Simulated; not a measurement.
## Monolayer MnIn2Se4: surface electronic structure

How far below the vacuum do the levels of monolayer MnIn2Se4 lie, and where along the normal do they sit? Spin–orbit coupling is left out of the bands unless a step names it.

Program: an electronic-structure code. Level of theory: DFT, LDA, plane-wave PAW, default files, scalar-relativistic. Results are calculated unless marked as measured.

## Step 1: The starting structure

The structure is trigonal, space group R3m (No. 160). Conventional cell: a = 4.212 Å, b = 4.212 Å, c = 40.241 Å, α = 90.00°, β = 90.00°, γ = 120.00°. Nearest to In lie 4 Se at 2.62 to 2.67 Å. Nearest to In lie 6 Se at 2.78 to 2.86 Å. Nearest to Se lie 4 In at 2.62 to 2.86 Å. Se has 1 Mn at 2.59 Å and 3 In at 2.78 Å nearest. Se has 3 In at 2.67 Å nearest. Nearest to Se lie 3 Mn at 2.52 Å. Farther neighbours and most contacts between anions are not listed.

## Step 2: The crystal that the slab is cut from

The crystal itself, as given and without relaxation, is the reference for what the surface changes.

Input file input.yaml:

```yaml
crystal:
  lattice:
    - [2.1059840219, 1.215890442, 13.4135484387]
    - [-2.1059840219, 1.215890442, 13.4135484387]
    - [0.0, -2.4317808839, 13.4135484387]
  atoms:
    - { symbol: In, position: [0.766359, 0.766359, 0.766359] }
    - { symbol: In, position: [0.997112, 0.997112, 0.997112] }
    - { symbol: Se, position: [0.701189, 0.701189, 0.701189] }
    - { symbol: Se, position: [0.296875, 0.296875, 0.296875] }
    - { symbol: Se, position: [0.126854, 0.126854, 0.126854] }
    - { symbol: Se, position: [0.883094, 0.883094, 0.883094] }
    - { symbol: Mn, position: [0.232517, 0.232517, 0.232517], spin: 4.0 }
magnetization:
  spin_polarized: true
kpoints:
  mp_grid: { grid: [12, 12, 12] }
scf:
  occupations: { method: fermi_dirac, width: 0.05 }
  n_extra_bands: 12
hamiltonian:
  xc: lda
  pseudopotentials: { kind: paw }
output:
  forces: true
  stress: true
  dos:
    projected: true
    de: 0.05
    e_range: [-30, 12]
    nscf_kmesh: { grid: [16, 16, 16] }
```

On the command line:

```console
dft run input.yaml --threads 4 --pin off --max-ram 14336MiB --backend cpu --events-out ev --progress --plain --runs-dir out
```

Numbers of over 12 decimals in the logs are rounded to 6 here.

What it wrote:

```text
Warning: the band count 65 (scf.n_extra_bands) hosts the net moment |M| = 4.0000 μB (N_el = 105) but caps the reachable moment at 2·n_bands − N_el = 25.0000 μB, below the 66 bands that the automatic rule leaves for it — a moment growing past the seed, or the majority channel's smearing tail, pins there with fewer empty majority states than that count leaves; raise or omit scf.n_extra_bands unless the cap is intended
basis.fft_grid_basis auto: the FFT boxes are laid along the combinations [[1, 0, -1], [0, 1, -1], [0, 0, 1]] of the cell's own vectors, 4.212, 4.212 and 13.632 Å long. The dense box has 30×30×96 points. Along the cell's own vectors, as sized, it would have 96×96×96, 10.24 times as many. Of the 6 symmetry operations that the crystal satisfies within crystal.symmetry.tolerance (time reversal apart; of a slab, those tha [...]
scf.n_extra_bands = 12 over 53 filled bands (N_el = 105.0): the run solves 65 bands
Engine: dft, aarch64-unknown-linux-gnu
Pseudopotentials: kind: paw
Pseudopotential: In, paw, valence charge 13, recommended cutoff 420 eV (normal), In.paw
Pseudopotential: Se, paw, valence charge 16, recommended cutoff 420 eV (normal), Se.paw
Pseudopotential: Mn, paw, valence charge 15, recommended cutoff 420 eV (normal), Mn.paw
Functional definition: SPW92
  exchange = slater_x
  correlation = pw_c
Crystal: 7 atoms, lattice volume = 206.084 Å³
Basis set: ecut = 420 eV, 3975 PW (Γ), FFT grids on a1−a3, a2−a3, a3
Bands: 65, of which v1, the nominal top of the filled ones, is band 53 counted from 1 (52 counted from 0)
Symmetry: 6 space group operations
Space group: R3m (ITA 160), of the structure as read, at distance tolerance 5.9e-5 Å
Magnetic group: BNS 160.65 (UNI 1295), of the structure as read, at distance tolerance 5.9e-5 Å
k-points: 189 of 1728 (time reversal used)
Non-local potential: In, projectors of the file, l = 0: 2, l = 1: 2, l = 2: 2, l = 3: 2
Non-local potential: Se, projectors of the file, l = 0: 2, l = 1: 2, l = 2: 3, l = 3: 1
Non-local potential: Mn, projectors of the file, l = 0: 3, l = 1: 2, l = 2: 3, l = 3: 1
PAW form: soft (Blöchl's): semilocal exchange-correlation on the pseudo side does not see the compensation charge
PAW frozen core: In, regenerated for the run's functional, and the local potential with it (the file was generated under x = pbe(κ = 0.804, μ = 0.219515), c = pbe(β = 0.066725))
PAW frozen core: Se, regenerated for the run's functional, and the local potential with it (the file was generated under x = pbe(κ = 0.804, μ = 0.219515), c = pbe(β = 0.066725))
PAW frozen core: Mn, regenerated for the run's functional, and the local potential with it (the file was generated under x = pbe(κ = 0.804, μ = 0.219515), c = pbe(β = 0.066725))
PAW one-centre angular grid: In, 590 points (default); XC on 64 Gauss nodes
PAW one-centre angular grid: Se, 590 points (default); XC on 64 Gauss nodes
PAW one-centre angular grid: Mn, 590 points (default); XC on 64 Gauss nodes
Initial density: superposition of atomic densities (chi_scale 0.1, normalization cell, long waves kept (reshape's long-wave potential 0.46 eV rms))
Starting moments: Σ|m| = 4 μB on 1 of 7 sites
Initial wavefunctions: pseudopotential atomic-orbital guess
Functional: x = slater, c = lda
SCF iter   1: F=—  HF=-36291.503872 eV  |F-HF|=—  |Δ(HF+E_count)|=         —  Δρ=3.88e-2 (↑3.88e-2 ↓1.89e-2)  dr2=1.68e1  dr2_m=3.05e-1  M=4.664 μB ∫|m|=4.682 μB  β_m=0.30  ethr=3.10e-3  ⟨swp⟩=6.1  Hψ=86071  notcnv=0  defer=20
Mixer restart at iter 1: flushing history
preconditioner: auto → Kerker (q_TF=auto, 2.438 Å⁻¹)  [metal: Δε(μ)=0.001 eV  Ē_g=11.576 eV  σ=0.050 eV  W_gap=0.00  n_scr=58 (ndim 8)  ℏωp=19.5 eV  f_vac=0.105  D(μ)=4.07/eV (n_scr^D=26)]
spin=Collinear: Kerker preconditioning applied to the charge; magnetization (m = ρ↑ − ρ↓) channel mixes plain (no charge-response kernel on spin).
SCF iter   2: F=—  HF=-36291.620430 eV  |F-HF|=—  |Δ(HF+E_count)|=   1.17e-1  Δρ=2.08e-2 (↑2.08e-2 ↓1.22e-2)  dr2=7.19e0  dr2_m=1.86e-1  M=4.912 μB ∫|m|=4.925 μB  β_m=0.43  ethr=3.10e-3  ⟨swp⟩=2.5  Hψ=51626  notcnv=0  defer=1756
SCF iter   3: F=—  HF=-36291.200802 eV  |F-HF|=—  |Δ(HF+E_count)|=   4.20e-1  Δρ=8.97e-3 (↑8.97e-3 ↓6.60e-3)  dr2=4.20e0  dr2_m=1.54e-2  M=4.951 μB ∫|m|=4.965 μB  β_m=0.50  ethr=3.10e-3  ⟨swp⟩=2.1  Hψ=29954  notcnv=0  defer=1697
SCF iter   4: F=—  HF=-36290.687192 eV  |F-HF|=—  |Δ(HF+E_count)|=   5.14e-1  Δρ=4.97e-3 (↑4.97e-3 ↓3.81e-3)  dr2=1.76e0  dr2_m=1.59e-2  M=4.940 μB ∫|m|=4.955 μB  β_m=0.75  ethr=3.10e-3  ⟨swp⟩=2.3  Hψ=30678  notcnv=0  defer=1722
SCF iter   5: F=—  HF=-36290.525643 eV  |F-HF|=—  |Δ(HF+E_count)|=   1.62e-1  Δρ=3.84e-3 (↑3.84e-3 ↓2.13e-3)  dr2=2.57e-1  dr2_m=5.03e-3  M=4.777 μB ∫|m|=4.795 μB  β_m=0.78  ethr=1.68e-3  ⟨swp⟩=2.3  Hψ=31923  notcnv=0  defer=1584
SCF iter   6: F=—  HF=-36290.500724 eV  |F-HF|=—  |Δ(HF+E_count)|=   2.49e-2  Δρ=1.69e-3 (↑1.69e-3 ↓1.41e-3)  dr2=1.71e-1  dr2_m=1.50e-4  M=4.778 μB ∫|m|=4.796 μB  β_m=0.76  ethr=2.45e-4  ⟨swp⟩=2.3  Hψ=48903  notcnv=0  defer=1455
SCF iter   7: F=—  HF=-36290.482064 eV  |F-HF|=—  |Δ(HF+E_count)|=   1.87e-2  Δρ=1.79e-3 (↑7.36e-4 ↓1.79e-3)  dr2=5.47e-2  dr2_m=1.01e-3  M=4.747 μB ∫|m|=4.769 μB  β_m=0.84  ethr=1.63e-4  ⟨swp⟩=2.0  Hψ=30670  notcnv=0  defer=1455
SCF iter   8: F=—  HF=-36290.477965 eV  |F-HF|=—  |Δ(HF+E_count)|=   4.10e-3  Δρ=8.24e-4 (↑3.92e-4 ↓8.24e-4)  dr2=9.67e-3  dr2_m=2.22e-4  M=4.736 μB ∫|m|=4.759 μB  β_m=0.92  ethr=5.21e-5  ⟨swp⟩=1.9  Hψ=25966  notcnv=0  defer=1455
SCF iter   9: F=—  HF=-36290.477875 eV  |F-HF|=—  |Δ(HF+E_count)|=   8.92e-5  Δρ=2.93e-4 (↑2.93e-4 ↓1.89e-4)  dr2=1.21e-3  dr2_m=1.15e-5  M=4.730 μB ∫|m|=4.754 μB  β_m=0.88  ethr=9.21e-6  ⟨swp⟩=2.1  Hψ=40511  notcnv=0  defer=1417
SCF iter  10: F=—  HF=-36290.477789 eV  |F-HF|=—  |Δ(HF+E_count)|=   8.68e-5  Δρ=2.72e-4 (↑2.72e-4 ↓1.14e-4)  dr2=5.60e-4  dr2_m=4.11e-5  M=4.734 μB ∫|m|=4.757 μB  β_m=0.85  ethr=1.15e-6  ⟨swp⟩=2.1  Hψ=43079  notcnv=0  defer=1384
SCF iter  11: F=—  HF=-36290.477733 eV  |F-HF|=—  |Δ(HF+E_count)|=   5.56e-5  Δρ=6.70e-5 (↑6.70e-5 ↓6.57e-5)  dr2=1.52e-4  dr2_m=2.88e-7  M=4.732 μB ∫|m|=4.755 μB  β_m=0.86  ethr=5.33e-7  ⟨swp⟩=2.0  Hψ=35560  notcnv=0  defer=1384
SCF iter  12: F=—  HF=-36290.477723 eV  |F-HF|=—  |Δ(HF+E_count)|=   9.84e-6  Δρ=6.32e-5 (↑6.32e-5 ↓3.54e-5)  dr2=3.85e-5  dr2_m=5.68e-7  M=4.733 μB ∫|m|=4.756 μB  β_m=0.87  ethr=1.45e-7  ⟨swp⟩=2.1  Hψ=29726  notcnv=0  defer=1384
SCF iter  13: F=—  HF=-36290.477722 eV  |F-HF|=—  |Δ(HF+E_count)|=   1.27e-6  Δρ=3.68e-5 (↑3.68e-5 ↓1.73e-5)  dr2=8.41e-6  dr2_m=2.78e-7  M=4.733 μB ∫|m|=4.756 μB  β_m=0.76  ethr=3.67e-8  ⟨swp⟩=2.2  Hψ=41844  notcnv=0  defer=1384
SCF iter  14: F=—  HF=-36290.477720 eV  |F-HF|=—  |Δ(HF+E_count)|=   1.62e-6  Δρ=1.05e-5 (↑9.83e-6 ↓1.05e-5)  dr2=2.66e-6  dr2_m=1.62e-9  M=4.733 μB ∫|m|=4.756 μB  β_m=0.83  ethr=8.01e-9  ⟨swp⟩=2.0  Hψ=41236  notcnv=0  defer=1384
SCF iter  15: F=—  HF=-36290.477720 eV  |F-HF|=—  |Δ(HF+E_count)|=   2.05e-7  Δρ=4.28e-6 (↑4.24e-6 ↓4.28e-6)  dr2=3.74e-7  dr2_m=3.01e-10  M=4.733 μB ∫|m|=4.756 μB  β_m=0.88  ethr=2.54e-9  ⟨swp⟩=2.0  Hψ=28720  notcnv=0  defer=1384
SCF iter  16: F=—  HF=-36290.477720 eV  |F-HF|=—  |Δ(HF+E_count)|=   2.14e-8  Δρ=1.86e-6 (↑1.68e-6 ↓1.86e-6)  dr2=9.29e-8  dr2_m=7.26e-10  M=4.734 μB ∫|m|=4.756 μB  β_m=0.82  ethr=3.56e-10  ⟨swp⟩=2.0  Hψ=43468  notcnv=0  defer=1384
SCF iter  17: F=-36290.477720 eV  HF=-36290.477720 eV  |F-HF|=7.04e-9  |Δ(HF+E_count)|=   1.21e-8  Δρ=1.31e-6 (↑1.31e-6 ↓9.90e-7)  dr2=2.32e-8  dr2_m=1.39e-10  M=4.734 μB ∫|m|=4.756 μB  ethr=8.85e-11  ⟨swp⟩=9.3  Hψ=104185  notcnv=0
SCF 1 converged in 17 iterations: F = -36290.477720 eV  dr2 = 2.32e-8
  greatest PAW one-centre occupation: 1.004 electrons in one spin orbital (limit 2), on the Mn atom at site 6 (counted from 0), in its partial waves of l = 1
NSCF: frozen V_eff on 417 k-points
SCF converged after 17 iterations
Magnetization: 4.7335 μB (54.8668 up, 50.1332 down)
Absolute magnetization: 4.7551 μB (∫|ρ↑−ρ↓|, with the PAW one-centre terms)
Spin contamination: 0.1019 ħ² per cell (⟨S²⟩ above its minimum at these occupations)
Per-site moments (μB) at R_I (Å): [(0.00666139, 1.081774), (0.012441, 1.147497), (0.019425, 1.081774), (0.018313, 1.068296), (0.00634594, 1.099776), (0.059211, 1.038055), (4.015338, 1.038055)]
Free energy (F): -36290.477720 eV
Harris-Foulkes:  -36290.477720 eV  (|F-HF|=7.04e-9)
Internal energy: -36290.467719 eV  (E = F + TS)
E sigma→0 (E₀):  -36290.472720 eV
Entropy (-TS):   -0.010002 eV (-1.429 meV/atom)
Fermi energy:    6.670043 eV
--- Per-component energies (eV) ---
  E_band       = -2169.630472
  E_kinetic    = 1257.638657
  E_local      = -16862.005188  (includes V_loc(G=0)·N_el)
  E_nonlocal   = -1360.108367
  E_hartree    = 7794.740315
  E_xc         = -946.879849
  E_vxc        = -731.995203  (∫ρ·V_xc dr)
  E_paw        = -16588.621174  (= ΣΔE_a)
  E_vpaw       = -62.632480  (= ΣTr[D̂ρ^β])
  E_aug_tail   = -0.002433  (compensation charges beyond the density's cutoff)
  E_ewald      = -9595.052154
  E_core_change = 9.822475  (= ΣΔE_core)
  E_smearing   = -0.010002  (= −TS)
  E_closure    = 0.000000  (closes the sum)
  Σ components = -36290.477720   (vs F -36290.477720, Δ=0.00e0)
--- Forces (eV/Å), atoms counted from 1 ---
  atom   1  In    -0.00000000    -0.00000000    -0.10804178
  atom   2  In     0.00000000    -0.00000000    -0.07206317
  atom   3  Se     0.00000000     0.00000000     0.11836052
  atom   4  Se     0.00000000    -0.00000000    -0.06804973
  atom   5  Se    -0.00000000    -0.00000000    -0.15072414
  atom   6  Se     0.00000000     0.00000000     0.27120506
  atom   7  Mn     0.00000000     0.00000000     0.00934937
  max |Σ_I F_I| component: 3.61e-5 eV/Å
--- Stress (GPa, compression-positive) ---
       -4.919106       0.000000       0.000000
        0.000000      -4.919106       0.000000
        0.000000       0.000000      -3.489788
  P = ⅓ Tr σ = -4.4427 GPa (-44.427 kbar)
--- Band table (eV; the first three rows and the last of 378) ---
  k-point 0 ↑: bands = [... 49 lower, 4.7257, 4.9643, 4.9643, 5.6135, 6.0762, 7.1871, 7.1917, 7.1917, ... 8 higher]
  k-point 1 ↑: bands = [... 49 lower, 4.5624, 4.8136, 5.0545, 5.9104, 6.3186, 6.8609, 7.0868, 7.3763, ... 8 higher]
  k-point 2 ↑: bands = [... 49 lower, 4.3193, 4.5139, 5.1218, 6.0260, 6.1926, 6.8168, 6.9928, 7.5545, ... 8 higher]
  k-point 188 ↓: bands = [... 49 lower, 4.8633, 6.1341, 6.5443, 7.7025, 7.7025, 8.2934, 8.9802, 9.4499, ... 8 higher]
```

Run time: 9.1 min. Hardware: 4 threads of Arm Neoverse V1, shared host; peak memory 4.5 GiB.

This step gave:

| Property | Result |
| --- | --- |
| free energy | -36290.4777 eV |
| energy at zero smearing | -36290.4727 eV |
| smearing term TS | 0.01000 eV |
| Fermi energy | 6.670 eV |
| magnetization | 4.734 μB |
| absolute magnetization | 4.755 μB |
| site moments | 0.006661, 0.01244, 0.01943, 0.01831, 0.006346, 0.05921, 4.015 μB |
| symmetry operations | 6 |
| pressure | -4.443 GPa |
| zero of energy | Fermi level |
| share of occupied states in no projected shell | 0.0044 of the occupied states in the window |
| DOS at the Fermi level | 1.058 states/eV/cell |

Simulated valence spectra by photon energy, shown to 13 eV, since a deeper line would dwarf them at some energies; the 100 % can be that line's tail at the edge; this run's widths, added to any smearing of the DOS itself: Gaussian 0.35 eV, Lorentzian 0.05 eV plus 0.08 an eV of depth. Intensity against binding energy, zero at the Fermi level; values in % of the maximum within 13 eV:

```
binding energy (eV)  21.2 eV  40.8 eV  150 eV  1486.7 eV  5414.7 eV
               -1.0     1.06     1.73   0.912       1.90       1.30
               -0.5     1.61     2.24    1.38       2.43       1.71
                0.0     7.20     7.24    6.50       7.70       6.42
                0.5     31.5     28.4    28.1       27.4       21.2
                1.0     21.2     22.1    21.5       18.6       13.6
                1.5     60.1     43.7    42.2       50.0       37.2
                2.0     71.9     57.2    55.6       60.1       44.6
                2.5     99.8     98.5    98.5       81.6       58.8
                3.0     92.8     76.0    74.3       78.5       59.7
                3.5     85.8     63.8    61.6       73.7       57.5
                4.0     63.4     43.8    41.3       56.3       45.0
                4.5     41.3     21.7    18.7       39.5       33.5
                5.0     22.8     11.3    8.76       25.5       23.8
                5.5     11.0     7.04    4.81       16.3       17.0
                6.0     11.8     7.04    4.71       19.5       22.0
                6.5     18.2     8.90    6.43       29.9       35.5
                7.0     13.1     7.61    4.68       22.8       26.2
                7.5     4.49     5.61    2.09       10.7       10.4
                8.0     2.01     5.46    1.38       7.93       6.47
                8.5     1.24     5.93    1.22       7.78       5.81
                9.0    0.871     6.73    1.22       8.49       6.13
                9.5    0.661     7.84    1.34       9.82       7.09
               10.0    0.525     9.37    1.58       11.9       8.80
               10.5    0.430     11.5    2.02       15.1       11.7
               11.0    0.360     14.7    2.87       20.6       17.3
               11.5        -     19.8    4.82       31.3       29.9
               12.0        -     29.0    9.30       54.1       58.6
               12.5        -     43.8    13.8       82.4       89.6
```

Maxima picked by a test of local sharpness, so broad peaks and shoulders can be missing; peaks within 0.45 eV of a curve's cut are left out. Valence peaks, by row:

```
photon energy (eV)  binding energy (eV)  height (% of the maximum within 13 eV)  main shell  its share (%)
              21.2                 6.55                                   18.53       Se 4p          97.16
              21.2                  2.5                                     100       Se 4p          77.41
              21.2                  1.7                                   74.11       Se 4p          86.81
              21.2                  0.6                                   33.16       Se 4p          80.47
              40.8                15.25                                     493       In 4d          99.81
              40.8                  6.6                                       9       In 4d          39.67
              40.8                 3.55                                    64.3       Mn 3d          73.14
              40.8                  2.6                                     100       Mn 3d          81.96
              40.8                 1.65                                   50.14       Mn 3d          70.49
              40.8                  0.6                                   30.08       Mn 3d          78.29
               150                15.25                                   36.43       In 4d          94.05
               150                13.05                                   15.02       Se 4s           65.9
               150                 6.55                                   6.498       Se 4p          41.99
               150                 3.55                                   62.21       Mn 3d          80.56
               150                  2.6                                     100       Mn 3d          87.34
               150                 1.65                                   47.99       Mn 3d          78.48
               150                  0.6                                   29.74       Mn 3d           84.4
              1487                15.25                                   483.6       In 4d          98.07
              1487                  6.6                                    30.4       Se 4p          47.56
              1487                  2.5                                   81.74       Se 4p          76.03
              1487                  1.7                                   61.76       Se 4p          83.62
              1487                 0.55                                   28.62       Se 4p          74.96
              5415                15.25                                   209.9       In 4d           92.8
              5415                13.05                                   100.4       Se 4s          73.04
              5415                  6.6                                   36.19       In 5s          51.13
              5415                 3.15                                   60.35       Se 4p          80.22
              5415                  2.5                                   58.87       Se 4p          84.08
              5415                  1.7                                   46.35       Se 4p          88.75
              5415                 0.55                                   21.99       Se 4p          77.67
```

Recipe: projected DOS times atomic cross section and asymmetry factor (linear light, 54.7° from the polarisation), occupied states only, Fermi edge at 300 K, a Lorentzian width of 0.05 eV growing by 0.08 eV per eV of binding energy, and a resolution of 0.35 eV. Curves are cut 10 eV under the photon energy, above any shell that the free atom's threshold puts out of reach, or at the lower edge of the window: 11.2 eV at 21.2 eV, 17.2 eV at 40.8 eV, 17.2 eV at 150 eV, 17.2 eV at 1486.7 eV and 17.2 eV at 5414.7 eV. Matrix elements of the solid and inelastic losses aren't modelled, nor non-dipole terms, which matter above 3 keV.

Share of each shell in the spectrum's area (%), by photon energy:

```
shell  21.2 eV  40.8 eV  150 eV  1486.7 eV  5414.7 eV
In 5s      0.0      0.1     1.2        1.3        4.3
In 5p      1.9      0.2     0.5        0.9        1.9
In 4d      0.0     82.0    22.5       71.9       48.6
Se 4s      0.0      0.8     8.9        9.0       25.0
Se 4p     83.7      3.8    12.1       14.8       19.4
Mn 3d     14.2     13.0    54.6        1.8        0.4
```

At this lattice the functional leaves a pressure of -4.4 GPa, which narrows the bands against the functional's own equilibrium. At the Fermi level the DOS is 1.06 states/eV a cell, and on the broadened curves Se 4p holds 46 % of the total there.

(Continued in part 2 of 5.)

[Logs are printed without paths, hosts, clocks, repeated set-up lines and the standing remarks that a program may print on its own settings, such as how far it seeks lower states.]

[Hosts, paths, dates, database ids (printed as entryN), source tags and the programs' standing remarks are cut or masked in the printed files.]

[Maps of the electrostatic potential energy from the program leave out the sawtooth potential of an applied field or a dipole correction, so their vacuum need not be flat; work functions include it.]
